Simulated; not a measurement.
## BP (F-43m): Mn_B, q = 0

One charge state (0) of a substitutional impurity in BP (F-43m), run in a cell of 54 host atoms with 1 B taken out and 1 Mn put in.

Main program and level: unnamed code; plane-wave PAW DFT, r2SCAN; relaxation and single points of a defect supercell.

**1. Set-up**

The cell holds 54 atoms: 26 B, 27 P and 1 Mn. Cell: a = 9.623 Å, b = 9.623 Å, c = 9.623 Å, α = 60.0°, β = 60.0°, γ = 60.0°. It derives from BP (space group F-43m). Nearest the centre at fractional (0.667, 0.333, 0.667): Mn47 at 0.00 Å, P22 at 1.96 Å, P40 at 1.96 Å, P24 at 1.96 Å, P28 at 1.96 Å, B41 at 3.21 Å, B35 at 3.21 Å, B29 at 3.21 Å.

The host's dielectric constants go in as inputs: 9.31 for the electrons alone, 9.42 with the ions, computed on the host (DFPT, PBEsol, on the r2SCAN cell), and a cell off the functional's own equilibrium shifts the ionic part.

The cell's shortest repeat is 9.6 Å.

**2. Geometry, r2SCAN**

Each atom starts 0.05 Å or so off its site in a random direction: a symmetric start keeps its symmetry, and would miss off-centre moves and Jahn–Teller distortions. Forces are taken on a 2×2×2 shifted mesh.

File q0.relax/input.yaml:

```yaml
crystal:
  lattice:
    - [0.0, 6.80455623, 6.80455623]
    - [6.80455623, 0.0, 6.80455623]
    - [6.80455623, 6.80455623, 0.0]
  atoms:
    - { symbol: B, position: [0.0, 0.0, 0.0] }
    - { symbol: P, position: [0.25, 0.25, 0.25] }
    - { symbol: B, position: [0.0, 0.0, 0.33333333] }
    - { symbol: P, position: [0.25, 0.25, 0.58333333] }
    - { symbol: B, position: [0.0, 0.0, 0.66666667] }
    - { symbol: P, position: [0.25, 0.25, 0.91666667] }
    - { symbol: B, position: [0.0, 0.33333333, 0.0] }
    - { symbol: P, position: [0.25, 0.58333333, 0.25] }
    - { symbol: B, position: [0.0, 0.33333333, 0.33333333] }
    - { symbol: P, position: [0.25, 0.58333333, 0.58333333] }
    - { symbol: B, position: [0.0, 0.33333333, 0.66666667] }
    - { symbol: P, position: [0.25, 0.58333333, 0.91666667] }
    - { symbol: B, position: [0.0, 0.66666667, 0.0] }
    - { symbol: P, position: [0.25, 0.91666667, 0.25] }
    - { symbol: B, position: [0.0, 0.66666667, 0.33333333] }
    - { symbol: P, position: [0.25, 0.91666667, 0.58333333] }
    - { symbol: B, position: [0.0, 0.66666667, 0.66666667] }
    - { symbol: P, position: [0.25, 0.91666667, 0.91666667] }
    - { symbol: B, position: [0.33333333, 0.0, 0.0] }
    - { symbol: P, position: [0.58333333, 0.25, 0.25] }
    - { symbol: B, position: [0.33333333, 0.0, 0.33333333] }
    - { symbol: P, position: [0.58333333, 0.25, 0.58333333] }
    - { symbol: B, position: [0.33333333, 0.0, 0.66666667] }
    - { symbol: P, position: [0.58333333, 0.25, 0.91666667] }
    - { symbol: B, position: [0.33333333, 0.33333333, 0.0] }
    - { symbol: P, position: [0.58333333, 0.58333333, 0.25] }
    - { symbol: B, position: [0.33333333, 0.33333333, 0.33333333] }
    - { symbol: P, position: [0.58333333, 0.58333333, 0.58333333] }
    - { symbol: B, position: [0.33333333, 0.33333333, 0.66666667] }
    - { symbol: P, position: [0.58333333, 0.58333333, 0.91666667] }
    - { symbol: B, position: [0.33333333, 0.66666667, 0.0] }
    - { symbol: P, position: [0.58333333, 0.91666667, 0.25] }
    - { symbol: B, position: [0.33333333, 0.66666667, 0.33333333] }
    - { symbol: P, position: [0.58333333, 0.91666667, 0.58333333] }
    - { symbol: B, position: [0.33333333, 0.66666667, 0.66666667] }
    - { symbol: P, position: [0.58333333, 0.91666667, 0.91666667] }
    - { symbol: B, position: [0.66666667, 0.0, 0.0] }
    - { symbol: P, position: [0.91666667, 0.25, 0.25] }
    - { symbol: B, position: [0.66666667, 0.0, 0.33333333] }
    - { symbol: P, position: [0.91666667, 0.25, 0.58333333] }
    - { symbol: B, position: [0.66666667, 0.0, 0.66666667] }
    - { symbol: P, position: [0.91666667, 0.25, 0.91666667] }
    - { symbol: B, position: [0.66666667, 0.33333333, 0.0] }
    - { symbol: P, position: [0.91666667, 0.58333333, 0.25] }
    - { symbol: B, position: [0.66666667, 0.33333333, 0.33333333] }
    - { symbol: P, position: [0.91666667, 0.58333333, 0.58333333] }
    - { symbol: Mn, position: [0.66666667, 0.33333333, 0.66666667] }
    - { symbol: P, position: [0.91666667, 0.58333333, 0.91666667] }
    - { symbol: B, position: [0.66666667, 0.66666667, 0.0] }
    - { symbol: P, position: [0.91666667, 0.91666667, 0.25] }
    - { symbol: B, position: [0.66666667, 0.66666667, 0.33333333] }
    - { symbol: P, position: [0.91666667, 0.91666667, 0.58333333] }
    - { symbol: B, position: [0.66666667, 0.66666667, 0.66666667] }
    - { symbol: P, position: [0.91666667, 0.91666667, 0.91666667] }
  host:
    repeats: [3, 3, 3]
    atoms:
      - { symbol: B, position: [0.0, 0.0, 0.0] }
      - { symbol: P, position: [0.75, 0.75, 0.75] }
basis:
  ecutwfc: 500
  xc_grid: 2
hamiltonian:
  xc: r2scan
  pseudopotentials: { kind: paw, paw: { folder: soft_1 } }
kpoints:
  mp_grid: { grid: [2, 2, 2], shift: [0.5, 0.5, 0.5] }
scf:
  occupations: { method: fixed }
  max_iter: 80
output:
  forces: true
  charged_corrections:
    epsilon: 9.31
    static_epsilon: 9.42
    defect_position: [0.666667, 0.333333, 0.666667]
relax:
  f_tol: 0.02
  max_steps: 80
  random_displacement: { amplitude: 0.05, seed: 1781 }
checkpoint:
  write: "../q0.relax.run"
  compress: false
  write_wavefunctions: true
  write_every: 100000
```

Command:

```bash
$ dft run input.yaml --threads 4 --pin off --max-ram 7536MiB --backend cpu --events-out ev --progress --plain --runs-dir out
```

Numbers of over 12 decimals in the logs are rounded to 6 here.

Output:

```text
[... repeated set-up lines and file paths are left out, and long positions are rounded to six places ...]
Engine: dft, aarch64-unknown-linux-gnu
Pseudopotentials: kind: paw
Pseudopotential: B, paw, valence charge 3, recommended cutoff 500 eV (meta_gga), soft_1/B.paw
Pseudopotential: P, paw, valence charge 5, recommended cutoff 500 eV (meta_gga), soft_1/P.paw
Pseudopotential: Mn, paw, valence charge 15, recommended cutoff 500 eV (meta_gga), soft_1/Mn.paw
Functional definition: r2SCAN
  parameter k0 = 0.174
  parameter k1 = 0.065
  parameter a1 = 4.9479
  exchange = r2scan_x(k0 = k0, k1 = k1, a1 = a1)
  correlation = r2scan_c
Crystal: 54 atoms, lattice volume = 630.129 Å³
Basis set: ecut = 500 eV, 16049 PW (Γ), exchange–correlation on 144×144×144 points (8 copies of the dense FFT grid, shifted against one another)
Bands: 168, of which v1, the nominal top of the filled ones, is band 114 counted from 1 (113 counted from 0)
Symmetry: 1 space group operations
k-points: 4 of 8 (time reversal used)
Non-local potential: B, projectors of the file, l = 0: 2, l = 1: 2, l = 2: 1
Non-local potential: P, projectors of the file, l = 0: 2, l = 1: 2, l = 2: 1
Non-local potential: Mn, projectors of the file, l = 0: 3, l = 1: 2, l = 2: 3, l = 3: 1
PAW form: soft (Blöchl's): semilocal exchange-correlation on the pseudo side does not see the compensation charge
PAW frozen core: B, regenerated for the run's functional (the file was generated under x = pbe(κ = 0.804, μ = 0.219515), c = pbe(β = 0.066725))
PAW frozen core: P, regenerated for the run's functional (the file was generated under x = pbe(κ = 0.804, μ = 0.219515), c = pbe(β = 0.066725))
PAW frozen core: Mn, regenerated for the run's functional (the file was generated under x = pbe(κ = 0.804, μ = 0.219515), c = pbe(β = 0.066725))
PAW one-centre angular grid: B, 302 points (default); XC on 223 of its mesh's 2233 points in the sphere
PAW one-centre angular grid: P, 302 points (default); XC on 160 Gauss nodes
PAW one-centre angular grid: Mn, 590 points (default); XC on 160 Gauss nodes
Initial density: superposition of atomic densities (chi_scale 0.1, normalization cell, long waves kept (reshape's long-wave potential 0.17 eV rms))
Initial wavefunctions: pseudopotential atomic-orbital guess
Functional: x = r2scan, c = r2scan; τ floored in thin density (d = 2e-4 eV/Å³)
SCF iter   1: F=—  HF=-28517.371171 eV  |F-HF|=—  |Δ(HF+E_count)|=         —  Δρ=1.50e-1  dr2=2.20e2  dr2_τ=6.82e0  ethr=3.10e-3  ⟨swp⟩=5.0  Hψ=2475  notcnv=0  defer=202
preconditioner: auto → Resta (q_TF=auto, 2.303 Å⁻¹)  ε∞=4.6  [insulator: Δε(μ)=0.037 eV  Ē_g=11.562 eV  n_scr=136 (ndim 8)  ℏωp=21.9 eV  f_vac=0.000  ε∞_Penn≈4.6]
SCF iter   2: F=—  HF=-28536.220916 eV  |F-HF|=—  |Δ(HF+E_count)|=    1.88e1  Δρ=1.96e-1  dr2=3.29e2  dr2_τ=6.51e0  ethr=3.10e-3  ⟨swp⟩=4.8  Hψ=1752  notcnv=0  defer=198
SCF iter   3: F=—  HF=-28495.449336 eV  |F-HF|=—  |Δ(HF+E_count)|=    4.08e1  Δρ=6.68e-2  dr2=2.34e1  dr2_τ=5.22e-1  ethr=3.10e-3  ⟨swp⟩=5.8  Hψ=1697  notcnv=0  defer=204
SCF iter   4: F=—  HF=-28498.214619 eV  |F-HF|=—  |Δ(HF+E_count)|=    2.77e0  Δρ=9.63e-2  dr2=5.84e1  dr2_τ=6.95e-1  ethr=3.10e-3  ⟨swp⟩=4.8  Hψ=1633  notcnv=0  defer=198  recentre
SCF iter   5: F=—  HF=-28492.327171 eV  |F-HF|=—  |Δ(HF+E_count)|=    5.89e0  Δρ=2.17e-2  dr2=2.73e0  dr2_τ=3.13e-2  ethr=3.10e-3  ⟨swp⟩=4.8  Hψ=1224  notcnv=0  defer=202
SCF iter   6: F=—  HF=-28492.037816 eV  |F-HF|=—  |Δ(HF+E_count)|=   2.89e-1  Δρ=4.50e-3  dr2=1.49e-1  dr2_τ=2.08e-3  ethr=1.20e-3  ⟨swp⟩=2.0  Hψ=1172  notcnv=0  defer=201
SCF iter   7: F=—  HF=-28492.041425 eV  |F-HF|=—  |Δ(HF+E_count)|=   3.61e-3  Δρ=1.13e-3  dr2=1.91e-2  dr2_τ=3.10e-4  ethr=6.54e-5  ⟨swp⟩=4.0  Hψ=1087  notcnv=0  defer=208
SCF iter   8: F=—  HF=-28492.042053 eV  |F-HF|=—  |Δ(HF+E_count)|=   6.28e-4  Δρ=1.81e-3  dr2=1.67e-2  dr2_τ=2.51e-4  ethr=8.36e-6  ⟨swp⟩=4.8  Hψ=991  notcnv=0  defer=208
SCF iter   9: F=—  HF=-28492.040365 eV  |F-HF|=—  |Δ(HF+E_count)|=   1.69e-3  Δρ=6.40e-4  dr2=1.98e-3  dr2_τ=3.13e-5  ethr=7.32e-6  ⟨swp⟩=2.0  Hψ=597  notcnv=0  defer=208
SCF iter  10: F=—  HF=-28492.039884 eV  |F-HF|=—  |Δ(HF+E_count)|=   4.81e-4  Δρ=1.05e-4  dr2=4.06e-5  dr2_τ=6.68e-7  ethr=8.70e-7  ⟨swp⟩=2.0  Hψ=1136  notcnv=0  defer=208
SCF iter  11: F=-28492.039866 eV  HF=-28492.039868 eV  |F-HF|=1.77e-6  |Δ(HF+E_count)|=   1.57e-5  Δρ=1.51e-5  dr2=2.21e-6  dr2_τ=1.79e-7  ethr=4.39e-9  ⟨swp⟩=6.0  Hψ=2261  notcnv=0
SCF 1 converged in 11 iterations: F = -28492.039866 eV  dr2 = 2.21e-6
  greatest PAW one-centre occupation: 1.000 electrons in one spin orbital (limit 2), on the Mn atom at site 46 (counted from 0), in its partial waves of l = 0
relax step   1: F+E_penalty+E_count = -28492.03986621 eV  Δ(F+E_penalty+E_count) = +0.000e0 eV  max|allowed force component| = 3.886e0 eV/Å  Δτ_max = 0.0000 Å  (11 SCF iters, dr2 threshold 1.00e-5 eV, accepted)
[... the SCF cycles and remarks between the steps are left out from here to the last step ...]
relax step   2: F+E_penalty+E_count = -28494.42253185 eV  Δ(F+E_penalty+E_count) = -2.383e0 eV  max|allowed force component| = 9.625e-1 eV/Å  Δτ_max = 0.1580 Å  (7 SCF iters, dr2 threshold 1.00e-4 eV, accepted)
relax step   3: F+E_penalty+E_count = -28494.75819824 eV  Δ(F+E_penalty+E_count) = -3.357e-1 eV  max|allowed force component| = 7.114e-2 eV/Å  Δτ_max = 0.0451 Å  (6 SCF iters, dr2 threshold 5.79e-5 eV, accepted)
SCF iter   1: F=—  HF=-28494.757362 eV  |F-HF|=—  |Δ(HF+E_count)|=         —  Δρ=5.82e-4  dr2=1.40e-3  dr2_τ=4.29e-3  ethr=6.05e-6  ⟨swp⟩=6.0  Hψ=1415  notcnv=0  defer=207
SCF iter   2: F=—  HF=-28494.759485 eV  |F-HF|=—  |Δ(HF+E_count)|=   2.12e-3  Δρ=3.82e-4  dr2=5.74e-4  dr2_τ=2.01e-5  ethr=6.15e-7  ⟨swp⟩=2.8  Hψ=1170  notcnv=0  defer=207
SCF iter   3: F=—  HF=-28494.759842 eV  |F-HF|=—  |Δ(HF+E_count)|=   3.56e-4  Δρ=7.42e-4  dr2=4.00e-3  dr2_τ=5.47e-5  ethr=2.52e-7  ⟨swp⟩=3.0  Hψ=958  notcnv=0  defer=207  recentre
SCF iter   4: F=—  HF=-28494.759553 eV  |F-HF|=—  |Δ(HF+E_count)|=   2.89e-4  Δρ=8.64e-5  dr2=3.04e-5  dr2_τ=1.76e-6  ethr=2.52e-7  ⟨swp⟩=3.0  Hψ=956  notcnv=0  defer=207
SCF iter   5: F=—  HF=-28494.759339 eV  |F-HF|=—  |Δ(HF+E_count)|=   2.14e-4  Δρ=2.46e-5  dr2=2.34e-6  dr2_τ=1.11e-7  ethr=1.33e-8  ⟨swp⟩=2.0  Hψ=933  notcnv=0  defer=206
SCF iter   6: F=—  HF=-28494.759340 eV  |F-HF|=—  |Δ(HF+E_count)|=   1.27e-6  Δρ=6.68e-6  dr2=2.15e-7  dr2_τ=6.73e-9  ethr=1.03e-9  ⟨swp⟩=3.0  Hψ=941  notcnv=0  defer=206
SCF iter   7: F=—  HF=-28494.759340 eV  |F-HF|=—  |Δ(HF+E_count)|=   7.84e-8  Δρ=4.30e-6  dr2=1.30e-7  dr2_τ=1.74e-9  ethr=4.39e-11  ⟨swp⟩=6.0  Hψ=2162  notcnv=0
SCF iter   8: F=-28494.759340 eV  HF=-28494.759340 eV  |F-HF|=5.09e-10  |Δ(HF+E_count)|=   6.03e-9  Δρ=4.62e-7  dr2=1.24e-9  dr2_τ=3.66e-11  ethr=4.39e-11  ⟨swp⟩=5.0  Hψ=1710  notcnv=0
SCF 4 converged in 8 iterations: F = -28494.759340 eV  dr2 = 1.24e-9
relax step   4: F+E_penalty+E_count = -28494.75934040 eV  Δ(F+E_penalty+E_count) = -1.142e-3 eV  max|allowed force component| = 1.202e-2 eV/Å  Δτ_max = 0.0078 Å  (8 SCF iters, accepted)
NSCF: frozen V_eff on 4 k-points
the band table was solved once a step of the walk had ended and its energy, with any forces and stress, was formed, with the checks that follow a solve (4067 applications of the Hamiltonian). They found nothing against the state; [...]
iter 1 solved again at ethr=1.00e-12 eV; its pass at ethr=3.10e-3 eV (dr2=1.19e-9 eV) is discarded
SCF iter   1: F=—  HF=-28494.759340 eV  |F-HF|=—  |Δ(HF+E_count)|=         —  Δρ=4.62e-7  dr2=1.23e-9  dr2_τ=3.66e-11  ethr=1.00e-12  ⟨swp⟩=2.8  Hψ=2435  notcnv=0
SCF iter   2: F=-28494.759340 eV  HF=-28494.759340 eV  |F-HF|=5.28e-9  |Δ(HF+E_count)|=  5.49e-10  Δρ=9.08e-7  dr2=5.96e-9  dr2_τ=8.15e-11  ethr=1.00e-12  ⟨swp⟩=4.0  Hψ=1608  notcnv=0
SCF 5 converged in 2 iterations: F = -28494.759340 eV  dr2 = 5.96e-9
NSCF: frozen V_eff on 4 k-points
the band table was solved once a step of the walk had ended and its energy, with any forces and stress, was formed, with the checks that follow a solve (2502 applications of the Hamiltonian). They found nothing against the state; [...]
SCF converged after 2 iterations
Free energy (F): -28494.759340 eV
Harris-Foulkes:  -28494.759340 eV  (|F-HF|=5.28e-9)
Internal energy: -28494.759340 eV  (E = F + TS)
E sigma→0 (E₀):  -28494.759340 eV
Fermi energy:    9.479805 eV
--- Per-component energies (eV) ---
  E_band       = 228.822812
  E_kinetic    = 3549.300886
  E_local      = -5109.433840  (includes V_loc(G=0)·N_el)
  E_nonlocal   = 1508.460909
  E_hartree    = 1924.595063
  E_xc         = -2819.075333
  E_vxc        = -3064.458657  (∫ρ·V_xc dr)
  E_paw        = -18694.540883  (= ΣΔE_a)
  E_vpaw       = -647.504496  (= ΣTr[D̂ρ^β])
  E_aug_tail   = 0.000086  (compensation charges beyond the density's cutoff)
  E_vtau       = 143.262120  (kinetic-family band-sum trace: ∫τ·v_τ [+ j·A + Jᵃ·Aᵃ] dr)
  E_ewald      = -8850.850949
  E_core_change = -3.215281  (= ΣΔE_core)
  E_smearing   = -0.000000  (= −TS)
  E_closure    = -0.000000  (closes the sum)
  Σ components = -28494.759340   (vs F -28494.759340, Δ=0.00e0)
--- Forces (eV/Å), atoms counted from 1 ---
  atom   1  B      0.00004330    -0.00044011    -0.00065702
  atom   2  P     -0.00028495    -0.00266317    -0.00587599
  [... 19 atoms left out ...]
  atom  22  P      0.00139060    -0.00211281     0.00240781
  [... 1 atom left out ...]
  atom  24  P     -0.01139724    -0.00185187    -0.00071876
  atom  25  B      0.00508835     0.00295887     0.00015441
  [... 2 atoms left out ...]
  atom  28  P     -0.00206646     0.00596263    -0.00552066
  atom  29  B      0.00485290     0.00200531     0.00135126
  [... 5 atoms left out ...]
  atom  35  B      0.00529890    -0.00298251     0.00561708
  [... 4 atoms left out ...]
  atom  40  P      0.00160069    -0.00356074    -0.00154091
  atom  41  B      0.00334395     0.00921440     0.00348369
  [... 3 atoms left out ...]
  atom  45  B      0.00180026     0.00202827     0.00726482
  [... 1 atom left out ...]
  atom  47  Mn    -0.01202205    -0.01166521    -0.01133208
  [... 7 atoms left out ...]
  max |Σ_I F_I| component: 1.33e-3 eV/Å
--- Band table (eV) ---
  k-point 0: bands = ["-71.4202", "-39.0270", "-39.0222", "-39.0220", [... 160 left out ...] "15.4580", "15.9009", "15.9011", "16.0526"]
  k-point 1: bands = ["-71.4202", "-39.0270", "-39.0222", "-39.0220", [... 160 left out ...] "15.7306", "15.8036", "15.9011", "15.9293"]
  [... further k-points left out ...]
--- Relaxed structure (4 steps of the walk, 4 accepted, 0 SCFs on fresh bases) ---
  F+E_penalty+E_count = -28494.75934040 eV   max|allowed force component| = 1.202e-2 eV/Å
  atoms:
    - { symbol: B, position: [-0.000248, -1.47808030401443e-7, 8.164391763587376e-5] }
    - { symbol: P, position: [0.249490, 0.250176, 0.249851] }
    [... 19 atoms left out ...]
    - { symbol: P, position: [0.577001, 0.243899, 0.577403] }
    [... 1 atom left out ...]
    - { symbol: P, position: [0.577235, 0.244329, 0.933962] }
    - { symbol: B, position: [0.330074, 0.333622, 0.002541] }
    [... 2 atoms left out ...]
    - { symbol: P, position: [0.577273, 0.600592, 0.577557] }
    - { symbol: B, position: [0.329918, 0.333658, 0.667083] }
    [... 5 atoms left out ...]
    - { symbol: B, position: [0.330099, 0.669085, 0.667027] }
    [... 4 atoms left out ...]
    - { symbol: P, position: [0.933572, 0.244216, 0.577666] }
    - { symbol: B, position: [0.666703, -0.003167, 0.667047] }
    [... 3 atoms left out ...]
    - { symbol: B, position: [0.666702, 0.333657, 0.330316] }
    [... 1 atom left out ...]
    - { symbol: Mn, position: [0.665979, 0.332998, 0.666371] }
    [... 7 atoms left out ...]
```

The job ended after 2.9 min (4 threads of Arm Neoverse V1, shared host; peak memory 3.1 GiB; 11 min of CPU time).

Relaxation path:

```csv
step,energy less that of the first step (eV),largest force component (eV/Å)
1,0.0000,3.8862
2,-2.3827,0.9625
3,-2.7183,0.0711
4,-2.7195,0.0120
```

The atoms that moved most (Å, from the sites as typed, ahead of the random displacement, the mean shift of all atoms taken out):

```csv
atom,dx,dy,dz,length
P22,-0.082,-0.082,-0.082,0.142
P28,0.078,-0.079,0.078,0.136
P24,0.079,0.078,-0.078,0.136
P40,-0.078,0.078,0.078,0.135
B41,-0.019,0.005,-0.019,0.027
B29,0.005,-0.019,-0.019,0.027
B51,-0.003,-0.018,0.019,0.027
B45,-0.018,-0.018,0.005,0.027
```

The largest force component ends at 0.0120 eV/Å, within the tolerance of 0.02 eV/Å. The energy fell by 2.72 eV, counted from the randomly displaced start.

Neighbours of Mn47 at the end:

```
atom  distance (Å)
 P22         2.098
 P24         2.103
 P40         2.103
 P28         2.103
 B45         3.227
 B29         3.227
 B41         3.228
 B37         3.233
 B35         3.233
  B9         3.234
 B25         3.234
 B51         3.234
  B5         3.234
 B53         3.239
 B11         3.240
 B43         3.240
```

(Part 1 of 2 ends here.)

[Logs are printed without paths, hosts, clocks, repeated set-up lines and the standing remarks that a program may print on its own settings, such as how far it seeks lower states.]

[Hosts, paths, dates, database ids (printed as entryN), source tags and the programs' standing remarks are cut or masked in the printed files.]

[A defect's name tells the site on which it was built; relaxed atoms can leave that site.]

[For some hosts the program warned that the k-mesh of the response run may be too coarse for force constants and the static dielectric constant; such warnings are not shown here.]
